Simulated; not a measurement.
# A convergence test on BiTeI (P3m1): k mesh of the hybrid

Wanted: the cheapest k mesh of the hybrid that holds the HSE06 gap of BiTeI (P3m1).

Program: the unnamed code. Level of theory: DFT, HSE06, plane waves, PAW; PAW set soft_1. Results are calculated unless marked as measured.

**1. The starting structure**

Symmetry: P3m1, No. 156, trigonal system. Conventional cell: a = 4.339 Å, b = 4.339 Å, c = 6.854 Å, α = 90.00°, β = 90.00°, γ = 120.00°. Nearest to Bi lie 3 Te at 3.02 Å and 3 I at 3.25 Å. Nearest to Te lie 3 Bi at 3.02 Å. Nearest to I lie 3 Bi at 3.25 Å. Farther neighbours and most contacts between anions are not listed.

Geometry: measured lattice cell, ions relaxed with LDA; the structure entry is the Materials Project's. The runs that relaxed it are not among those shown. Spin-orbit coupling is left out unless a step names it.

**2. k mesh of the hybrid: 3×3×2**

input.yaml reads:

```yaml
crystal:
  lattice:
    - [4.3391, 0.0, 0.0]
    - [-2.16955, 3.757771, 0.0]
    - [0.0, 0.0, 6.854]
  atoms:
    - { symbol: Bi, position: [0.0, 0.0, 0.921036962] }
    - { symbol: Te, position: [0.6666666667, 0.3333333333, 0.6749445751] }
    - { symbol: I, position: [0.3333333333, 0.6666666667, 0.2233184529] }
kpoints:
  mp_grid: { grid: [3, 3, 2] }
  band_path:
    path:
      - [0.0, 0.0, 0.0]
      - [0.49999999, 1.0e-08, 0.0]
      - [0.33333333, 0.33333335, 0.0]
      - [0.0, 0.0, 0.5]
      - [0.49999999, 1.0e-08, 0.5]
      - [0.33333333, 0.33333335, 0.5]
      - [0.033333333, 0.033333335, 0.5]
    npoints: 1
hamiltonian:
  xc: hse06
  pseudopotentials: { kind: paw, paw: { folder: soft_1 } }
scf:
  occupations: { method: fixed }
  n_extra_bands: 5
output:
  eigenvalues: true
```

The run is started by

```bash
$ dft run input.yaml --threads 3 --pin off --max-ram 92160MiB --backend cuda --events-out ev --progress --plain --runs-dir out --devices 1 --max-vram 13GiB
```

Numbers of over 12 decimals in the logs are rounded to 6 here.

Output:

```text
scf.n_extra_bands = 5 over 24 filled bands (N_el = 48.0): the run solves 29 bands
GPUs: using 1 of 1 available (devices: 1).
Engine: dft, x86_64-unknown-linux-gnu
Pseudopotentials: kind: paw
Pseudopotential: Bi, paw, valence charge 15, recommended cutoff 420 eV (normal), soft_1/Bi.paw
Pseudopotential: Te, paw, valence charge 16, recommended cutoff 420 eV (normal), soft_1/Te.paw
Pseudopotential: I, paw, valence charge 17, recommended cutoff 420 eV (normal), soft_1/I.paw
Functional definition: HSE06
  parameter a = 0.25
  parameter omega = 0.11/bohr
  exchange = pbe_x - a*pbe_x_sr(omega) + a*exact_x_sr(omega)
  correlation = pbe_c
davidson cushion auto → on  (no smearing: the cushion is to keep the highest requested band from converging to the state above it; pin scf.eigensolver.cushion to override)
device memory: the entry about to start is reckoned to put 1.4 GiB on a device that reports 67.0 GiB free (of which the cap on the GPU budget leaves the run 13.0 GiB)
GPU FFT provider: cuFFT
GPU libraries: cuBLAS 13.8.2, cuFFT 12.4.0, cuSOLVER 12.3.4
Crystal: 3 atoms, lattice volume = 111.757 Å³
Basis set: ecut = 420 eV, 2213 PW (Γ)
Bands: 29, of which v1, the nominal top of the filled ones, is band 24 counted from 1 (23 counted from 0)
Symmetry: 6 space group operations
Space group: P3m1 (ITA 156), of the structure as read, at distance tolerance 4.8e-5 Å
k-points: 6 of 18 (time reversal used)
Non-local potential: Bi, projectors of the file, l = 0: 2, l = 1: 2, l = 2: 2, l = 3: 1
Non-local potential: Te, projectors of the file, l = 0: 2, l = 1: 2, l = 2: 2, l = 3: 1
Non-local potential: I, projectors of the file, l = 0: 2, l = 1: 2, l = 2: 2, l = 3: 1
PAW form: soft (Blöchl's): semilocal exchange-correlation on the pseudo side does not see the compensation charge
PAW frozen core: Bi, regenerated for the run's functional, and the local potential with it (the file was generated under x = pbe(κ = 0.804, μ = 0.219515), c = pbe(β = 0.066725))
PAW frozen core: Te, regenerated for the run's functional, and the local potential with it (the file was generated under x = pbe(κ = 0.804, μ = 0.219515), c = pbe(β = 0.066725))
PAW frozen core: I, regenerated for the run's functional, and the local potential with it (the file was generated under x = pbe(κ = 0.804, μ = 0.219515), c = pbe(β = 0.066725))
PAW one-centre angular grid: Bi, 590 points (default); XC on 64 Gauss nodes
PAW one-centre angular grid: Te, 590 points (default); XC on 64 Gauss nodes
PAW one-centre angular grid: I, 590 points (default); XC on 96 Gauss nodes
Initial density: superposition of atomic densities (chi_scale 0.1, normalization cell, long waves kept (reshape's long-wave potential 0.16 eV rms))
Initial wavefunctions: pseudopotential atomic-orbital guess
GPU buffer pool allocated for 43200 grid points (all kernels)
GPU transforms: local potential and band sums: pruned to the plane-wave sphere, on 30×30×45
Functional: x = pbe(κ = 0.804, μ = 0.219515), c = pbe(β = 0.066725), warm-up for x = pbe(κ = 0.804, μ = 0.219515) + 0.25 (exact − pbe) at short range (hse, ω = 0.207870 Å⁻¹), c = pbe(β = 0.066725); HSE06 as pw.x's `hse` composes it (authors' and Libxc's form: `xc: wpbeh`)
SCF iter   1: F=—  HF=-26895.219610 eV  |F-HF|=—  |Δ(HF+E_count)|=         —  Δρ=4.49e-2  dr2=1.13e1  ethr=1.00e-1  ⟨swp⟩=7.7  Hψ=519  notcnv=0
preconditioner: auto → none  [insulator: Δε(μ)=1.091 eV  Ē_g=8.938 eV  n_scr=22 (ndim 8)  ℏωp=14.9 eV  f_vac=0.036]
SCF iter   2: F=—  HF=-26896.614571 eV  |F-HF|=—  |Δ(HF+E_count)|=    1.39e0  Δρ=4.53e-2  dr2=1.26e1  ethr=2.36e-2  ⟨swp⟩=5.0  Hψ=497  notcnv=0
iter 3 solved again at ethr=1.78e-3 eV; its pass at ethr=2.36e-2 eV (dr2=8.57e-1 eV) is discarded
SCF iter   3: F=—  HF=-26893.491789 eV  |F-HF|=—  |Δ(HF+E_count)|=    3.12e0  Δρ=1.41e-2  dr2=8.54e-1  ethr=1.78e-3  ⟨swp⟩=2.8  Hψ=806  notcnv=0
[...]
SCF iter   2: F=—  HF=-26905.989322 eV  |F-HF|=—  |Δ(HF+E_count)|=   7.11e-3  Δρ=8.91e-4  dr2=1.88e-3  ethr=1.16e-8  ⟨swp⟩=7.7  Hψ=930  notcnv=0
SCF iter   3: F=—  HF=-26905.996905 eV  |F-HF|=—  |Δ(HF+E_count)|=   7.58e-3  Δρ=5.85e-4  dr2=3.26e-4  ethr=1.16e-8  ⟨swp⟩=6.0  Hψ=828  notcnv=0
SCF iter   4: F=—  HF=-26905.996839 eV  |F-HF|=—  |Δ(HF+E_count)|=   6.68e-5  Δρ=8.76e-5  dr2=2.39e-5  ethr=1.16e-8  ⟨swp⟩=5.0  Hψ=682  notcnv=0
SCF iter   5: F=—  HF=-26905.996968 eV  |F-HF|=—  |Δ(HF+E_count)|=   1.29e-4  Δρ=7.45e-5  dr2=1.52e-5  ethr=1.16e-8  ⟨swp⟩=4.8  Hψ=618  notcnv=0
SCF iter   6: F=-26905.996964 eV  HF=-26905.996964 eV  |F-HF|=1.11e-7  |Δ(HF+E_count)|=   3.95e-6  Δρ=1.26e-5  dr2=5.47e-7  ethr=1.16e-8  ⟨swp⟩=4.0  Hψ=468  notcnv=0
SCF 2 stopped early in 6 iterations: F = -26905.996964 eV  dr2 = 5.47e-7
hybrid outer 1: dexx = +8.653e-3 eV, tail = 3.28e-5 eV
GPU FFT provider: cuFFT
GPU libraries: cuBLAS 13.8.2, cuFFT 12.4.0, cuSOLVER 12.3.4
GPU buffer pool allocated for 43200 grid points (all kernels)
GPU transforms: local potential and band sums: pruned to the plane-wave sphere, on 30×30×45
Exchange kernel: α = 0.2500, screened, ω = 0.2079 Å⁻¹, Wigner–Seitz truncation, v(0) = 997.0064 eV·Å³, q-mesh 3×3×2, nearest image of the exchange supercell L = 13.02 Å, pair-density grid 20×20×30, without the augmentation charges, whose exchange is taken in its separable form by FFT convolution over the k-point mesh (sized by the pseudopotential files, 27×27×48 at the most), smooth part of the exact exchange by density-matrix convolution in up to 1.40 GiB of GPU memory as planned if the GPU has room (build and FFT work areas not counted)
Frozen-core exchange: fock
SCF iter   1: F=—  HF=-26905.996699 eV  |F-HF|=—  |Δ(HF+E_count)|=         —  Δρ=3.30e-5  dr2=2.19e-6  ethr=3.42e-7  ⟨swp⟩=3.0  Hψ=401  notcnv=0
preconditioner: auto → none  [insulator: Δε(μ)=1.687 eV  Ē_g=10.242 eV  n_scr=22 (ndim 8)  ℏωp=14.9 eV  f_vac=0.052]
iter 2 solved again at ethr=3.60e-10 eV; its pass at ethr=3.88e-9 eV (dr2=1.73e-7 eV) is discarded
SCF iter   2: F=—  HF=-26905.996700 eV  |F-HF|=—  |Δ(HF+E_count)|=   2.18e-8  Δρ=1.27e-5  dr2=2.37e-7  ethr=3.60e-10  ⟨swp⟩=2.2  Hψ=944  notcnv=0
SCF iter   3: F=-26905.996700 eV  HF=-26905.996700 eV  |F-HF|=2.11e-8  |Δ(HF+E_count)|=   4.47e-7  Δρ=5.19e-6  dr2=3.59e-8  ethr=3.60e-10  ⟨swp⟩=4.3  Hψ=531  notcnv=0
SCF 3 converged in 3 iterations: F = -26905.996700 eV  dr2 = 3.59e-8
hybrid outer 2: dexx = +5.353e-7 eV, tail = 9.39e-8 eV, Δε = 1.69e-3 eV (about 1.21e-4 eV left of the loop's levels)
the search or the solves at the SCF's close seem to have found levels that the self-consistency loop had missed (the run counts 1). By its estimate they hold under 1e-12 electrons; where the run keeps them, the occupations were computed again with them
device memory: the entry about to start is reckoned to put 0.5 GiB on a device that reports 61.2 GiB free (of which the cap on the GPU budget leaves the run 13.0 GiB)
NSCF: frozen V_eff on 7 k-points
hybrid SCF converged: 2 outer / 9 inner (+10 warm-up), last move |dexx| = 5.35e-7 eV, tail = 9.39e-8 eV
Stability not checked: this state was not tested for a lower state beside it, because the functional holds exact exchange (a hybrid, or Hartree-Fock), whose exchange loop this test does not read (fock_operator; see scf.lower_state_search)
Free energy (F): -26905.996700 eV
Frozen-core exchange: fock
Harris-Foulkes:  -26905.996700 eV  (|F-HF|=2.11e-8)
Internal energy: -26905.996700 eV  (E = F + TS)
E sigma→0 (E₀):  -26905.996700 eV
Fermi energy:    7.039152 eV
--- Per-component energies (eV) ---
  E_band       = -866.886219
  E_kinetic    = 581.777601
  E_local      = -5339.601949  (includes V_loc(G=0)·N_el)
  E_nonlocal   = 584.753263
  E_hartree    = 2381.593243
  E_xc         = -308.402322
  E_vxc        = -276.781250  (∫ρ·V_xc dr)
  E_exx        = -130.180530  (= α·E_x^exact, valence–valence)
  E_paw        = -20072.454202  (= ΣΔE_a)
  E_vpaw       = -919.858718  (= ΣTr[D̂ρ^β])
  E_aug_tail   = -0.002218  (compensation charges beyond the density's cutoff)
  E_ewald      = -4603.092693
  E_core_change = -0.386894  (= ΣΔE_core)
  E_smearing   = -0.000000  (= −TS)
  E_closure    = -0.000000  (closes the sum)
  Σ components = -26905.996700   (vs F -26905.996700, Δ=-3.64e-12)
--- Band table (eV; the first three rows and the last of 6) ---
  k-point 0: bands = [... 20 lower, 5.3778, 5.9658, 5.9658, 6.1834, 9.1427, 9.6476, 9.6476, 13.6824, ... 1 higher]
  k-point 1: bands = [... 20 lower, 5.2709, 6.1853, 6.1853, 7.0392, 8.7259, 9.3416, 9.3416, 13.2273, ... 1 higher]
  k-point 2: bands = [... 20 lower, 4.1446, 5.2485, 6.0117, 6.4816, 9.2866, 10.1393, 11.0808, 12.1766, ... 1 higher]
  k-point 5: bands = [... 20 lower, 2.8865, 5.7755, 6.0268, 6.4776, 9.5586, 10.1337, 10.5780, 14.4538, ... 1 higher]
```

Wall time 15 s (1 × NVIDIA H100 80GB HBM3 (shared by 6 runs) with 3 threads of AMD EPYC 7R13 (Zen 3), shared host); peak memory 1.1 GiB; 14 s of CPU time.

Numbers from this step:

| Item | Value |
| --- | --- |
| gap | 1.672 eV |
| valence top at | k = (0.033, 0.033, 0.500) |
| conduction bottom at | A |
| least direct gap | 1.687 eV |
| exact-exchange fraction | 0.25 |

The gap is indirect, with the least direct gap 0.015 eV higher.

**3. k mesh of the hybrid: 6×6×2**

Edit input.yaml of step 2 so:

```diff
@@ -10,3 +10,3 @@
 kpoints:
-  mp_grid: { grid: [3, 3, 2] }
+  mp_grid: { grid: [6, 6, 2] }
   band_path:
@@ -29 +29,5 @@
   eigenvalues: true
+  write_density: true
+  write_potential: true
+  elf: true
+  volumetric_format: npy
```

Output:

```text
[...]
GPUs: using 1 of 1 available (devices: 1).
[...]
GPU FFT provider: cuFFT
GPU libraries: cuBLAS 13.8.2, cuFFT 12.4.0, cuSOLVER 12.3.4
Crystal: 3 atoms, lattice volume = 111.757 Å³
Basis set: ecut = 420 eV, 2213 PW (Γ)
Bands: 29, of which v1, the nominal top of the filled ones, is band 24 counted from 1 (23 counted from 0)
[... 1 set-up line as in the run before ...]
[...]
k-points: 14 of 72 (time reversal used)
[...]
Fermi energy:    7.033236 eV
[...]
--- Band table (eV; the first three rows and the last of 14) ---
  k-point 0: bands = [... 20 lower, 5.3953, 5.9644, 5.9644, 6.1758, 9.1087, 9.6230, 9.6230, 13.6717, ... 1 higher]
  k-point 1: bands = [... 20 lower, 5.2855, 6.1864, 6.1864, 7.0332, 8.6931, 9.3184, 9.3184, 13.2297, ... 1 higher]
  k-point 2: bands = [... 20 lower, 4.8198, 6.1065, 6.1176, 6.7128, 9.1953, 9.8781, 9.9232, 13.1598, ... 1 higher]
  k-point 13: bands = [... 20 lower, 2.8805, 5.7734, 6.0204, 6.4729, 9.5451, 10.1204, 10.5754, 14.4539, ... 1 higher]
[key lines of the parts left out:]
Free energy (F): -26906.029754 eV
```

Wall time 25 s (1 × NVIDIA H100 80GB HBM3 (shared by 6 runs) with 3 threads); peak memory 1.4 GiB; 32 s of CPU time.

Numbers from this step:

```yaml
gap: 1.649 eV
valence_top_at: k = (0.033, 0.033, 0.500)
conduction_bottom_at: A
least_direct_gap: 1.660 eV
```

The gap is 1.649 eV, −0.023 eV from the run before at this level.

**4. k mesh of the hybrid: 6×6×4**

Edit input.yaml of step 3 so:

```diff
@@ -10,3 +10,3 @@
 kpoints:
-  mp_grid: { grid: [6, 6, 2] }
+  mp_grid: { grid: [6, 6, 4] }
   band_path:
```

Output:

```text
[...]
GPUs: using 1 of 1 available (devices: 1).
[...]
GPU FFT provider: cuFFT
GPU libraries: cuBLAS 13.8.2, cuFFT 12.4.0, cuSOLVER 12.3.4
Crystal: 3 atoms, lattice volume = 111.757 Å³
Basis set: ecut = 420 eV, 2213 PW (Γ)
Bands: 29, of which v1, the nominal top of the filled ones, is band 24 counted from 1 (23 counted from 0)
[... 1 set-up line as in the run before ...]
[...]
k-points: 24 of 144 (time reversal used)
[...]
Fermi energy:    7.032252 eV
[...]
--- Band table (eV; the first three rows and the last of 24) ---
  k-point 0: bands = [... 20 lower, 5.3945, 5.9637, 5.9637, 6.1768, 9.1075, 9.6226, 9.6226, 13.6693, ... 1 higher]
  k-point 1: bands = [... 20 lower, 5.3325, 6.0799, 6.0799, 6.6606, 8.9106, 9.4687, 9.4687, 13.5126, ... 1 higher]
  k-point 2: bands = [... 20 lower, 5.2846, 6.1861, 6.1861, 7.0323, 8.6926, 9.3179, 9.3179, 13.2299, ... 1 higher]
  k-point 23: bands = [... 20 lower, 2.8801, 5.7738, 6.0203, 6.4732, 9.5440, 10.1191, 10.5745, 14.4532, ... 1 higher]
[key lines of the parts left out:]
Free energy (F): -26906.033526 eV
```

Run time: 21 s. Hardware: 1 × NVIDIA H100 80GB HBM3 (shared by 6 runs) with 3 threads; peak memory 1.5 GiB.

This step gave:

```yaml
gap: 1.650 eV
valence_top_at: k = (0.033, 0.033, 0.500)
conduction_bottom_at: A
least_direct_gap: 1.660 eV
```

The gap is 1.650 eV, as in the run before at this level.

**5. The series**

Differences are against the last row; a negative gap means that bands overlap, and a run with a band path holds that path's time. Times are wall times on 1 × NVIDIA H100 80GB HBM3 (shared by 6 runs) with 3 threads of AMD EPYC 7R13 (Zen 3), shared host, good to a factor of about two.

```tsv
k mesh of the hybrid	gap (eV)	direct gap (eV)	gap error (eV)	energy error (meV/atom)	irreducible k	time
3×3×2	1.672	1.687	+0.022	+12.3	6	15 s
6×6×2	1.649	1.660	−0.0005	+1.3	14	25 s
6×6×4	1.650	1.660	+0.000	+0.0	24	21 s
```

**6. Results**

| Quantity | Value |
| --- | --- |
| 3×3×2 | 1.672 eV |
| 6×6×2 | 1.649 eV |
| 6×6×4 | 1.650 eV |

What this shows: The gap holds to 0.02 eV from 6×6×2 on. At 3×3×2 the gap is off by +0.022 eV and the energy by +12 meV/atom. The gap is read over the mesh and added points near the edges, so meshes differ mainly through the density and, for a hybrid, the exchange operator.

[Paths, hosts, dates, memory and timing lines, banners, echoed tables and standing remarks are left out of the program output.]

[Logs are printed without paths, hosts, clocks, repeated set-up lines and the standing remarks that a program may print on its own settings, such as how far it seeks lower states.]

[Runs of the session that timed out or met a known fault of the program may be left out.]

[Cells called generated may have been cut or substituted from an entry of the Crystallography Open Database or the Materials Project.]

[Hosts, paths, dates, database ids (printed as entryN), source tags and the programs' standing remarks are cut or masked in the printed files.]
